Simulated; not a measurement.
# Cu_Mg (+1) in a 72-atom cell of MgF2 (P4_2/mnm)

Aim: the structure, spin and electronic states of Cu_Mg in MgF2 (P4_2/mnm) with charge +1. The model is a cell of 72 host atoms with 1 Mg taken out and 1 Cu put in.

Method: plane-wave PAW DFT, PBEsol; relaxation and single points of a defect supercell at fixed charge in a uniform background.

## 1. Starting point

The cell holds 72 atoms: 23 Mg, 48 F and 1 Cu. Its edges and angles: a = 9.279 Å, b = 9.279 Å, c = 9.191 Å, α = 90.0°, β = 90.0°, γ = 90.0°. It derives from MgF2 (space group P4_2/mnm). Nearest the centre at fractional (0.500, 0.500, 0.667): Cu68 at 0.00 Å, F15 at 1.99 Å, F71 at 1.99 Å, F28 at 2.00 Å, F54 at 2.00 Å, F34 at 2.00 Å, F48 at 2.00 Å, Mg62 at 3.06 Å. The cell carries charge +1.

Known beforehand: the electronic dielectric constant, (2.03, 2.03, 2.06), and the static one, (5.73, 5.73, 4.84), from a response run on this crystal (DFPT, PBEsol) at that run's own cell.

The cell's shortest repeat is 9.2 Å.

The run is spin-polarised, with the moment locked to 2 μB.

## 2. Geometry, PBEsol

Random displacements of about 0.05 Å break the site symmetry at the start, so that the relaxation can reach a distorted minimum if there is one. Forces are taken at one point at (¼, ¼, ¼). The cell holds 1 electron fewer than the neutral one, with a uniform background that keeps it neutral on the whole. The moment is locked at 2 μB to get this spin state; other moments, where tried, are runs of their own.

qp1_M2.relax/input.yaml reads:

```yaml
crystal:
  lattice:
    - [9.27873723, 0.0, 0.0]
    - [0.0, 9.27873723, 0.0]
    - [0.0, 0.0, 9.19092355]
  atoms:
    - { symbol: Mg, position: [0.25, 0.25, 0.16666667] }
    - { symbol: Mg, position: [0.0, 0.0, 0.0] }
    - { symbol: F, position: [0.34826869, 0.34826869, 0.0] }
    - { symbol: F, position: [0.40173131, 0.09826869, 0.16666667] }
    - { symbol: F, position: [0.15173131, 0.15173131, 0.0] }
    - { symbol: F, position: [0.09826869, 0.40173131, 0.16666667] }
    - { symbol: Mg, position: [0.25, 0.25, 0.5] }
    - { symbol: Mg, position: [0.0, 0.0, 0.33333333] }
    - { symbol: F, position: [0.34826869, 0.34826869, 0.33333333] }
    - { symbol: F, position: [0.40173131, 0.09826869, 0.5] }
    - { symbol: F, position: [0.15173131, 0.15173131, 0.33333333] }
    - { symbol: F, position: [0.09826869, 0.40173131, 0.5] }
    - { symbol: Mg, position: [0.25, 0.25, 0.83333333] }
    - { symbol: Mg, position: [0.0, 0.0, 0.66666667] }
    - { symbol: F, position: [0.34826869, 0.34826869, 0.66666667] }
    - { symbol: F, position: [0.40173131, 0.09826869, 0.83333333] }
    - { symbol: F, position: [0.15173131, 0.15173131, 0.66666667] }
    - { symbol: F, position: [0.09826869, 0.40173131, 0.83333333] }
    - { symbol: Mg, position: [0.25, 0.75, 0.16666667] }
    - { symbol: Mg, position: [0.0, 0.5, 0.0] }
    - { symbol: F, position: [0.34826869, 0.84826869, 0.0] }
    - { symbol: F, position: [0.40173131, 0.59826869, 0.16666667] }
    - { symbol: F, position: [0.15173131, 0.65173131, 0.0] }
    - { symbol: F, position: [0.09826869, 0.90173131, 0.16666667] }
    - { symbol: Mg, position: [0.25, 0.75, 0.5] }
    - { symbol: Mg, position: [0.0, 0.5, 0.33333333] }
    - { symbol: F, position: [0.34826869, 0.84826869, 0.33333333] }
    - { symbol: F, position: [0.40173131, 0.59826869, 0.5] }
    - { symbol: F, position: [0.15173131, 0.65173131, 0.33333333] }
    - { symbol: F, position: [0.09826869, 0.90173131, 0.5] }
    - { symbol: Mg, position: [0.25, 0.75, 0.83333333] }
    - { symbol: Mg, position: [0.0, 0.5, 0.66666667] }
    - { symbol: F, position: [0.34826869, 0.84826869, 0.66666667] }
    - { symbol: F, position: [0.40173131, 0.59826869, 0.83333333] }
    - { symbol: F, position: [0.15173131, 0.65173131, 0.66666667] }
    - { symbol: F, position: [0.09826869, 0.90173131, 0.83333333] }
    - { symbol: Mg, position: [0.75, 0.25, 0.16666667] }
    - { symbol: Mg, position: [0.5, 0.0, 0.0] }
    - { symbol: F, position: [0.84826869, 0.34826869, 0.0] }
    - { symbol: F, position: [0.90173131, 0.09826869, 0.16666667] }
    - { symbol: F, position: [0.65173131, 0.15173131, 0.0] }
    - { symbol: F, position: [0.59826869, 0.40173131, 0.16666667] }
    - { symbol: Mg, position: [0.75, 0.25, 0.5] }
    - { symbol: Mg, position: [0.5, 0.0, 0.33333333] }
    - { symbol: F, position: [0.84826869, 0.34826869, 0.33333333] }
    - { symbol: F, position: [0.90173131, 0.09826869, 0.5] }
    - { symbol: F, position: [0.65173131, 0.15173131, 0.33333333] }
    - { symbol: F, position: [0.59826869, 0.40173131, 0.5] }
    - { symbol: Mg, position: [0.75, 0.25, 0.83333333] }
    - { symbol: Mg, position: [0.5, 0.0, 0.66666667] }
    - { symbol: F, position: [0.84826869, 0.34826869, 0.66666667] }
    - { symbol: F, position: [0.90173131, 0.09826869, 0.83333333] }
    - { symbol: F, position: [0.65173131, 0.15173131, 0.66666667] }
    - { symbol: F, position: [0.59826869, 0.40173131, 0.83333333] }
    - { symbol: Mg, position: [0.75, 0.75, 0.16666667] }
    - { symbol: Mg, position: [0.5, 0.5, 0.0] }
    - { symbol: F, position: [0.84826869, 0.84826869, 0.0] }
    - { symbol: F, position: [0.90173131, 0.59826869, 0.16666667] }
    - { symbol: F, position: [0.65173131, 0.65173131, 0.0] }
    - { symbol: F, position: [0.59826869, 0.90173131, 0.16666667] }
    - { symbol: Mg, position: [0.75, 0.75, 0.5] }
    - { symbol: Mg, position: [0.5, 0.5, 0.33333333] }
    - { symbol: F, position: [0.84826869, 0.84826869, 0.33333333] }
    - { symbol: F, position: [0.90173131, 0.59826869, 0.5] }
    - { symbol: F, position: [0.65173131, 0.65173131, 0.33333333] }
    - { symbol: F, position: [0.59826869, 0.90173131, 0.5] }
    - { symbol: Mg, position: [0.75, 0.75, 0.83333333] }
    - { symbol: Cu, position: [0.5, 0.5, 0.66666667], spin: 2.0 }
    - { symbol: F, position: [0.84826869, 0.84826869, 0.66666667] }
    - { symbol: F, position: [0.90173131, 0.59826869, 0.83333333] }
    - { symbol: F, position: [0.65173131, 0.65173131, 0.66666667] }
    - { symbol: F, position: [0.59826869, 0.90173131, 0.83333333] }
  host:
    repeats: [2, 2, 3]
    atoms:
      - { symbol: Mg, position: [0.5, 0.5, 0.5] }
      - { symbol: Mg, position: [0.0, 0.0, 0.0] }
      - { symbol: F, position: [0.69653738, 0.69653738, 0.0] }
      - { symbol: F, position: [0.80346262, 0.19653738, 0.5] }
      - { symbol: F, position: [0.30346262, 0.30346262, 0.0] }
      - { symbol: F, position: [0.19653738, 0.80346262, 0.5] }
total_charge: 1
basis:
  ecutwfc: 420
  xc_grid: 2
hamiltonian:
  xc: pbesol
  pseudopotentials: { kind: paw, paw: { folder: soft_1 }, xc_functional: pbe }
kpoints:
  mp_grid: { grid: [1, 1, 1], shift: [0.25, 0.25, 0.25] }
magnetization:
  spin_polarized: true
  initial_magnetization: 2
  spin_locking: { lock_magnetization: hard }
scf:
  occupations: { method: fixed }
  max_iter: 80
output:
  forces: true
  charged_corrections:
    epsilon: [2.03, 2.03, 2.06]
    static_epsilon: [5.73, 5.73, 4.84]
    defect_position: [0.5, 0.5, 0.666667]
relax:
  f_tol: 0.02
  max_steps: 80
  random_displacement: { amplitude: 0.05, seed: 8521 }
checkpoint:
  write: "../qp1_M2.relax.run"
  compress: false
  write_wavefunctions: true
  write_every: 100000
```

On the command line:

```console
> dft run input.yaml --threads 4 --pin off --max-ram 15073MiB --backend cpu --events-out ev --progress --plain --runs-dir out
```

Numbers of over 12 decimals in the logs are rounded to 6 here.

The program printed:

```text
[... repeated set-up lines and file paths are left out, and long positions are rounded to six places ...]
Engine: dft, aarch64-unknown-linux-gnu
Pseudopotentials: kind: paw
Pseudopotential: Mg, paw, valence charge 10, recommended cutoff 420 eV (normal), soft_1/Mg.paw
Pseudopotential: F, paw, valence charge 7, recommended cutoff 420 eV (normal), soft_1/F.paw
Pseudopotential: Cu, paw, valence charge 19, recommended cutoff 420 eV (normal), soft_1/Cu.paw
Functional definition: PBEsol
  exchange = pbesol_x
  correlation = pbesol_c
Crystal: 72 atoms, lattice volume = 791.292 Å³
Basis set: ecut = 420 eV, 15483 PW (Γ), exchange–correlation on 128×128×128 points (8 copies of the dense FFT grid, shifted against one another)
Bands: 365, of which v1, the nominal top of the filled ones, is band 292 counted from 1 (291 counted from 0)
Symmetry: 1 space group operations
k-points: 1
Non-local potential: Mg, projectors of the file, l = 0: 3, l = 1: 2, l = 2: 1
Non-local potential: F, projectors of the file, l = 0: 2, l = 1: 2, l = 2: 1
Non-local potential: Cu, projectors of the file, l = 0: 3, l = 1: 2, l = 2: 3, l = 3: 1
PAW form: soft (Blöchl's): semilocal exchange-correlation on the pseudo side does not see the compensation charge
PAW frozen core: Mg, regenerated for the run's functional, and the local potential with it (the file was generated under x = pbe(κ = 0.804, μ = 0.219515), c = pbe(β = 0.066725))
PAW frozen core: F, regenerated for the run's functional, and the local potential with it (the file was generated under x = pbe(κ = 0.804, μ = 0.219515), c = pbe(β = 0.066725))
PAW frozen core: Cu, regenerated for the run's functional, and the local potential with it (the file was generated under x = pbe(κ = 0.804, μ = 0.219515), c = pbe(β = 0.066725))
PAW one-centre angular grid: Mg, 110 points (default); XC on 64 Gauss nodes
PAW one-centre angular grid: F, 110 points (default); XC on 64 Gauss nodes
PAW one-centre angular grid: Cu, 590 points (default); XC on 64 Gauss nodes
Initial density: superposition of atomic densities (chi_scale 0.1, normalization cell, long waves kept (reshape's long-wave potential 0.26 eV rms))
Starting moments: Σ|m| = 2 μB on 1 of 72 sites
Initial wavefunctions: pseudopotential atomic-orbital guess
Functional: x = pbesol(κ = 0.804, μ = 0.123457), c = pbesol(β = 0.046)
SCF iter   1: F=—  HF=-89136.251652 eV  |F-HF|=—  |Δ(HF+E_count)|=         —  Δρ=9.75e-2 (↑5.69e-2 ↓9.75e-2)  dr2=1.14e2  dr2_m=1.05e1  M=2.000 μB ∫|m|=2.075 μB  β_m=0.30  ethr=3.10e-3  ⟨swp⟩=5.0  Hψ=2162  notcnv=0  defer=140
preconditioner: auto → Resta (q_TF=auto, 2.594 Å⁻¹)  ε∞=3.1  [insulator: Δε(μ)=0.064 eV  Ē_g=18.187 eV  n_scr=250 (ndim 8)  ℏωp=26.1 eV  f_vac=0.007  ε∞_Penn≈3.1]
spin=Collinear: Resta preconditioning applied to the charge; magnetization (m = ρ↑ − ρ↓) channel mixes plain (no charge-response kernel on spin).
SCF iter   2: F=—  HF=-89112.616144 eV  |F-HF|=—  |Δ(HF+E_count)|=    2.36e1  Δρ=3.86e-2 (↑3.53e-2 ↓3.86e-2)  dr2=3.23e1  dr2_m=3.72e-1  M=2.000 μB ∫|m|=2.094 μB  β_m=0.34  ethr=3.10e-3  ⟨swp⟩=3.5  Hψ=1386  notcnv=0  defer=140
SCF iter   3: F=—  HF=-89107.000742 eV  |F-HF|=—  |Δ(HF+E_count)|=    5.62e0  Δρ=2.80e-2 (↑2.22e-2 ↓2.80e-2)  dr2=1.50e1  dr2_m=7.03e-1  M=2.000 μB ∫|m|=2.076 μB  β_m=0.54  ethr=3.10e-3  ⟨swp⟩=2.0  Hψ=1372  notcnv=0  defer=140
SCF iter   4: F=—  HF=-89105.136821 eV  |F-HF|=—  |Δ(HF+E_count)|=    1.86e0  Δρ=3.20e-2 (↑1.05e-2 ↓3.20e-2)  dr2=9.59e0  dr2_m=1.04e0  M=2.000 μB ∫|m|=2.140 μB  β_m=0.51  ethr=2.57e-3  ⟨swp⟩=3.0  Hψ=1328  notcnv=0  defer=142
SCF iter   5: F=—  HF=-89103.794903 eV  |F-HF|=—  |Δ(HF+E_count)|=    1.34e0  Δρ=4.01e-3 (↑3.81e-3 ↓4.01e-3)  dr2=4.84e-1  dr2_m=1.30e-3  M=2.000 μB ∫|m|=2.117 μB  β_m=0.56  ethr=1.64e-3  ⟨swp⟩=2.5  Hψ=1372  notcnv=0  defer=142
SCF iter   6: F=—  HF=-89103.698150 eV  |F-HF|=—  |Δ(HF+E_count)|=   9.68e-2  Δρ=5.79e-3 (↑1.36e-3 ↓5.79e-3)  dr2=2.92e-1  dr2_m=6.96e-2  M=2.000 μB ∫|m|=2.127 μB  β_m=0.58  ethr=8.29e-5  ⟨swp⟩=3.0  Hψ=993  notcnv=0  defer=142
SCF iter   7: F=—  HF=-89103.714506 eV  |F-HF|=—  |Δ(HF+E_count)|=   1.64e-2  Δρ=3.23e-3 (↑8.43e-4 ↓3.23e-3)  dr2=9.79e-2  dr2_m=1.62e-2  M=2.000 μB ∫|m|=2.129 μB  β_m=0.54  ethr=5.00e-5  ⟨swp⟩=2.0  Hψ=933  notcnv=0  defer=142
SCF iter   8: F=—  HF=-89103.711783 eV  |F-HF|=—  |Δ(HF+E_count)|=   2.72e-3  Δρ=1.11e-3 (↑4.52e-4 ↓1.11e-3)  dr2=1.34e-2  dr2_m=2.03e-3  M=2.000 μB ∫|m|=2.128 μB  β_m=0.77  ethr=1.68e-5  ⟨swp⟩=2.5  Hψ=749  notcnv=0  defer=142
SCF iter   9: F=—  HF=-89103.714689 eV  |F-HF|=—  |Δ(HF+E_count)|=   2.91e-3  Δρ=6.73e-4 (↑3.25e-4 ↓6.73e-4)  dr2=5.12e-3  dr2_m=5.14e-4  M=2.000 μB ∫|m|=2.127 μB  β_m=0.73  ethr=2.30e-6  ⟨swp⟩=2.5  Hψ=992  notcnv=0  defer=142
SCF iter  10: F=—  HF=-89103.716659 eV  |F-HF|=—  |Δ(HF+E_count)|=   1.97e-3  Δρ=4.70e-4 (↑9.19e-5 ↓4.70e-4)  dr2=1.96e-3  dr2_m=3.81e-4  M=2.000 μB ∫|m|=2.128 μB  β_m=0.64  ethr=8.76e-7  ⟨swp⟩=2.0  Hψ=986  notcnv=0  defer=142
SCF iter  11: F=—  HF=-89103.716601 eV  |F-HF|=—  |Δ(HF+E_count)|=   5.84e-5  Δρ=2.11e-4 (↑3.04e-5 ↓2.11e-4)  dr2=2.81e-4  dr2_m=7.95e-5  M=2.000 μB ∫|m|=2.128 μB  β_m=0.81  ethr=3.36e-7  ⟨swp⟩=2.0  Hψ=783  notcnv=0  defer=142
SCF iter  12: F=—  HF=-89103.716607 eV  |F-HF|=—  |Δ(HF+E_count)|=   6.45e-6  Δρ=7.50e-5 (↑3.63e-5 ↓7.50e-5)  dr2=5.83e-5  dr2_m=8.16e-6  M=2.000 μB ∫|m|=2.128 μB  β_m=0.76  ethr=4.82e-8  ⟨swp⟩=2.0  Hψ=1079  notcnv=0  defer=142
SCF iter  13: F=—  HF=-89103.716605 eV  |F-HF|=—  |Δ(HF+E_count)|=   1.83e-6  Δρ=4.45e-5 (↑1.15e-5 ↓4.45e-5)  dr2=1.82e-5  dr2_m=3.46e-6  M=2.000 μB ∫|m|=2.128 μB  β_m=0.71  ethr=9.98e-9  ⟨swp⟩=2.0  Hψ=986  notcnv=0  defer=142
SCF iter  14: F=-89103.716601 eV  HF=-89103.716604 eV  |F-HF|=2.77e-6  |Δ(HF+E_count)|=   1.06e-6  Δρ=1.81e-5 (↑5.92e-6 ↓1.81e-5)  dr2=3.29e-6  dr2_m=5.72e-7  M=2.000 μB ∫|m|=2.128 μB  ethr=1.71e-9  ⟨swp⟩=3.0  Hψ=1716  notcnv=0
SCF 1 converged in 14 iterations: F = -89103.716601 eV  dr2 = 3.29e-6
  greatest PAW one-centre occupation: 1.000 electrons in one spin orbital (limit 2), on the Mg atom at site 0 (counted from 0), in its partial waves of l = 0
relax step   1: F+E_penalty+E_count = -89103.71660148 eV  Δ(F+E_penalty+E_count) = +0.000e0 eV  max|allowed force component| = 1.413e0 eV/Å  Δτ_max = 0.0000 Å  (14 SCF iters, dr2 threshold 1.00e-5 eV, accepted)
[... the SCF cycles and remarks between the steps are left out from here to the last step ...]
relax step   2: F+E_penalty+E_count = -89104.29132044 eV  Δ(F+E_penalty+E_count) = -5.747e-1 eV  max|allowed force component| = 8.838e-1 eV/Å  Δτ_max = 0.0397 Å  (6 SCF iters, dr2 threshold 1.00e-4 eV, accepted)
relax step   3: F+E_penalty+E_count = -89104.78028289 eV  Δ(F+E_penalty+E_count) = -4.890e-1 eV  max|allowed force component| = 2.835e-1 eV/Å  Δτ_max = 0.0709 Å  (7 SCF iters, dr2 threshold 4.88e-5 eV, accepted)
relax step   4: F+E_penalty+E_count = -89104.81185406 eV  Δ(F+E_penalty+E_count) = -3.157e-2 eV  max|allowed force component| = 7.568e-2 eV/Å  Δτ_max = 0.0260 Å  (6 SCF iters, dr2 threshold 8.27e-6 eV, accepted)
relax step   5: F+E_penalty+E_count = -89104.81270811 eV  Δ(F+E_penalty+E_count) = -8.541e-4 eV  max|allowed force component| = 7.791e-3 eV/Å  Δτ_max = 0.0064 Å  (6 SCF iters, dr2 threshold 4.08e-7 eV, accepted)
iter 1 solved again at ethr=2.68e-11 eV; its pass at ethr=3.10e-3 eV (dr2=1.57e-7 eV) is discarded
SCF iter   1: F=—  HF=-89104.812708 eV  |F-HF|=—  |Δ(HF+E_count)|=         —  Δρ=4.15e-6 (↑1.71e-6 ↓4.15e-6)  dr2=1.56e-7  dr2_m=2.09e-8  M=2.000 μB ∫|m|=2.124 μB  β_m=0.30  ethr=2.68e-11  ⟨swp⟩=1.0  Hψ=1786  notcnv=0  defer=136
SCF iter   2: F=-89104.812708 eV  HF=-89104.812708 eV  |F-HF|=4.71e-9  |Δ(HF+E_count)|=   7.41e-9  Δρ=9.59e-7 (↑9.30e-7 ↓9.59e-7)  dr2=2.44e-8  dr2_m=1.60e-10  M=2.000 μB ∫|m|=2.124 μB  ethr=1.71e-11  ⟨swp⟩=2.0  Hψ=1913  notcnv=0
SCF 6 converged in 2 iterations: F = -89104.812708 eV  dr2 = 2.44e-8
relax step   6: F+E_penalty+E_count = -89104.81270819 eV  Δ(F+E_penalty+E_count) = -7.717e-8 eV  max|allowed force component| = 7.807e-3 eV/Å  Δτ_max = 0.0000 Å  (2 SCF iters, accepted)
NSCF: frozen V_eff on 1 k-points
the band table was solved once a step of the walk had ended and its energy, with any forces and stress, was formed, with the checks that follow a solve (3049 applications of the Hamiltonian). They found nothing against the state; [...]
SCF converged after 2 iterations
Magnetization: 2.0000 μB (293.0000 up, 291.0000 down)
Absolute magnetization: 2.1208 μB (∫|ρ↑−ρ↓|, with the PAW one-centre terms)
Spin contamination: 0.0017 ħ² per cell (⟨S²⟩ above its minimum at these occupations)
Per-site moments (μB) at R_I (Å): [(-6.45421714098702e-6, 0.821143), (1.4079955975392582e-6, 0.820134), (0.000659066, 0.814379), [... 69 left out ...]
Free energy (F): -89104.812708 eV
Harris-Foulkes:  -89104.812708 eV  (|F-HF|=4.71e-9)
Internal energy: -89104.812708 eV  (E = F + TS)
E sigma→0 (E₀):  -89104.812708 eV
Fermi energy:    2.228238 (↑ 2.226459, ↓ 2.228238) eV
--- Per-component energies (eV) ---
  E_band       = -10140.686864
  E_kinetic    = 11410.295990
  E_local      = -71077.535780  (includes V_loc(G=0)·N_el)
  E_nonlocal   = 9561.645794
  E_hartree    = 25366.925603
  E_xc         = -4337.584267
  E_vxc        = -5602.508516  (∫ρ·V_xc dr)
  E_paw        = -17940.095720  (= ΣΔE_a)
  E_vpaw       = -5166.471179  (= ΣTr[D̂ρ^β])
  E_aug_tail   = 0.031932  (compensation charges beyond the density's cutoff)
  E_ewald      = -42092.093543
  E_core_change = 3.597284  (= ΣΔE_core)
  E_smearing   = -0.000000  (= −TS)
  E_closure    = -0.000000  (closes the sum)
  E_deformation_potential = 12.857913  (in the stress; not in F)
  Σ components = -89104.812708   (vs F -89104.812708, Δ=0.00e0)
--- Forces (eV/Å), atoms counted from 1 ---
  atom   1  Mg     0.00277430     0.00135581    -0.00060386
  atom   2  Mg     0.00112535    -0.00194773    -0.00521585
  [... 12 atoms left out ...]
  atom  15  F      0.00200116     0.00329362    -0.00116525
  [... 12 atoms left out ...]
  atom  28  F      0.00078685    -0.00030832    -0.00114352
  [... 5 atoms left out ...]
  atom  34  F     -0.00070348     0.00022645     0.00032556
  atom  35  F     -0.00214171     0.00017132    -0.00106790
  [... 12 atoms left out ...]
  atom  48  F      0.00085827    -0.00138233    -0.00051258
  [... 5 atoms left out ...]
  atom  54  F     -0.00031787    -0.00019573    -0.00059173
  [... 1 atom left out ...]
  atom  56  Mg     0.00036104     0.00083407    -0.00471107
  [... 5 atoms left out ...]
  atom  62  Mg    -0.00180968     0.00150483     0.00438307
  [... 5 atoms left out ...]
  atom  68  Cu    -0.00060702     0.00227940     0.00049464
  [... 2 atoms left out ...]
  atom  71  F     -0.00197998    -0.00318802    -0.00017700
  [... 1 atom left out ...]
  max |Σ_I F_I| component: 3.72e-5 eV/Å
--- Charged-cell corrections in eV (Makov–Payne, q = +1.000 e, ε = [5.730, 5.730, 4.840]) ---
  F (periodic)     = -89104.812708  (uncorrected; the corrections below are reported, never added to it)
  E_corr1          = +0.406973  (monopole, q²α_M/2ε̄L, of the cell on which ε is isotropic)
  F Makov-Payne    = -89104.405735  (F + E_corr1; no measured alignment; for a localised charge, not one spread in a band: unchecked)
  no potential alignment in this run, which stands beside a crystal: run the host's input off dft write-host-input, and read the two finished runs by dft place-levels (neither reads a slab, a wire or a sheet, whose cell leaves a vacuum)
--- Band table (eV) ---
  k-point 0 ↑: bands = ["-111.1895", "-68.7219", "-68.6250", "-68.5709", [... 357 left out ...] "17.8666", "17.9365", "17.9753", "17.9784"]
  k-point 0 ↓: bands = ["-109.6815", "-68.3979", "-68.3964", "-68.1651", [... 357 left out ...] "17.8703", "17.9437", "17.9851", "17.9903"]
--- Relaxed structure (6 steps of the walk, 6 accepted, 0 SCFs on fresh bases) ---
  F+E_penalty+E_count = -89104.81270819 eV   max|allowed force component| = 7.807e-3 eV/Å
  atoms:
    - { symbol: Mg, position: [0.250152, 0.249699, 0.166634] }
    - { symbol: Mg, position: [-0.000180, -0.000604, 0.001284] }
    [... 12 atoms left out ...]
    - { symbol: F, position: [0.354169, 0.353579, 0.666669] }
    [... 12 atoms left out ...]
    - { symbol: F, position: [0.404601, 0.594544, 0.508448] }
    [... 5 atoms left out ...]
    - { symbol: F, position: [0.404580, 0.594515, 0.824852] }
    - { symbol: F, position: [0.152004, 0.651130, 0.666676] }
    [... 12 atoms left out ...]
    - { symbol: F, position: [0.595102, 0.404204, 0.508432] }
    [... 5 atoms left out ...]
    - { symbol: F, position: [0.595057, 0.404147, 0.824884] }
    [... 1 atom left out ...]
    - { symbol: Mg, position: [0.499813, 0.499381, 0.002914] }
    [... 5 atoms left out ...]
    - { symbol: Mg, position: [0.499876, 0.499350, 0.330385] }
    [... 5 atoms left out ...]
    - { symbol: Cu, position: [0.499838, 0.499334, 0.666653] }
    [... 2 atoms left out ...]
    - { symbol: F, position: [0.645500, 0.645105, 0.666620] }
    [... 1 atom left out ...]
```

Run time: 2.8 min. Hardware: 4 threads of Arm Neoverse V1, shared host; peak memory 3.2 GiB; 11 min of CPU time.

Step by step:

```tsv
step	energy less that of the first step (eV)	largest force component (eV/Å)
1	0.0000	1.4132
2	-0.5747	0.8838
3	-1.0637	0.2835
4	-1.0953	0.0757
5	-1.0961	0.0078
6	-1.0961	0.0078
```

The atoms that moved most (Å, from the sites as typed, ahead of the random displacement, the mean shift of all atoms taken out):

```tsv
atom	dx	dy	dz	length
F28	0.028	-0.029	0.078	0.088
F48	-0.028	0.029	0.078	0.088
F34	0.028	-0.029	-0.078	0.087
F54	-0.028	0.028	-0.077	0.087
F71	-0.056	-0.056	0.000	0.079
F15	0.056	0.055	0.000	0.079
Mg31	-0.033	0.033	-0.010	0.048
Mg43	0.033	-0.033	0.010	0.048
```

The largest force component ends at 0.0078 eV/Å, within the tolerance of 0.02 eV/Å. The energy fell by 1.10 eV, counted from the randomly displaced start.

Neighbours of Cu68 at the end:

```tsv
atom	distance (Å)
F15	1.912
F71	1.912
F48	1.917
F34	1.917
F28	1.917
F54	1.917
Mg56	3.091
Mg62	3.091
```

[end of part 1 of 2]

[Logs are printed without paths, hosts, clocks, repeated set-up lines and the standing remarks that a program may print on its own settings, such as how far it seeks lower states.]

[Hosts, paths, dates, database ids (printed as entryN), source tags and the programs' standing remarks are cut or masked in the printed files.]

[A defect's name tells the site on which it was built; relaxed atoms can leave that site.]

[For some hosts the program warned that the k-mesh of the response run may be too coarse for force constants and the static dielectric constant; such warnings are not shown here.]
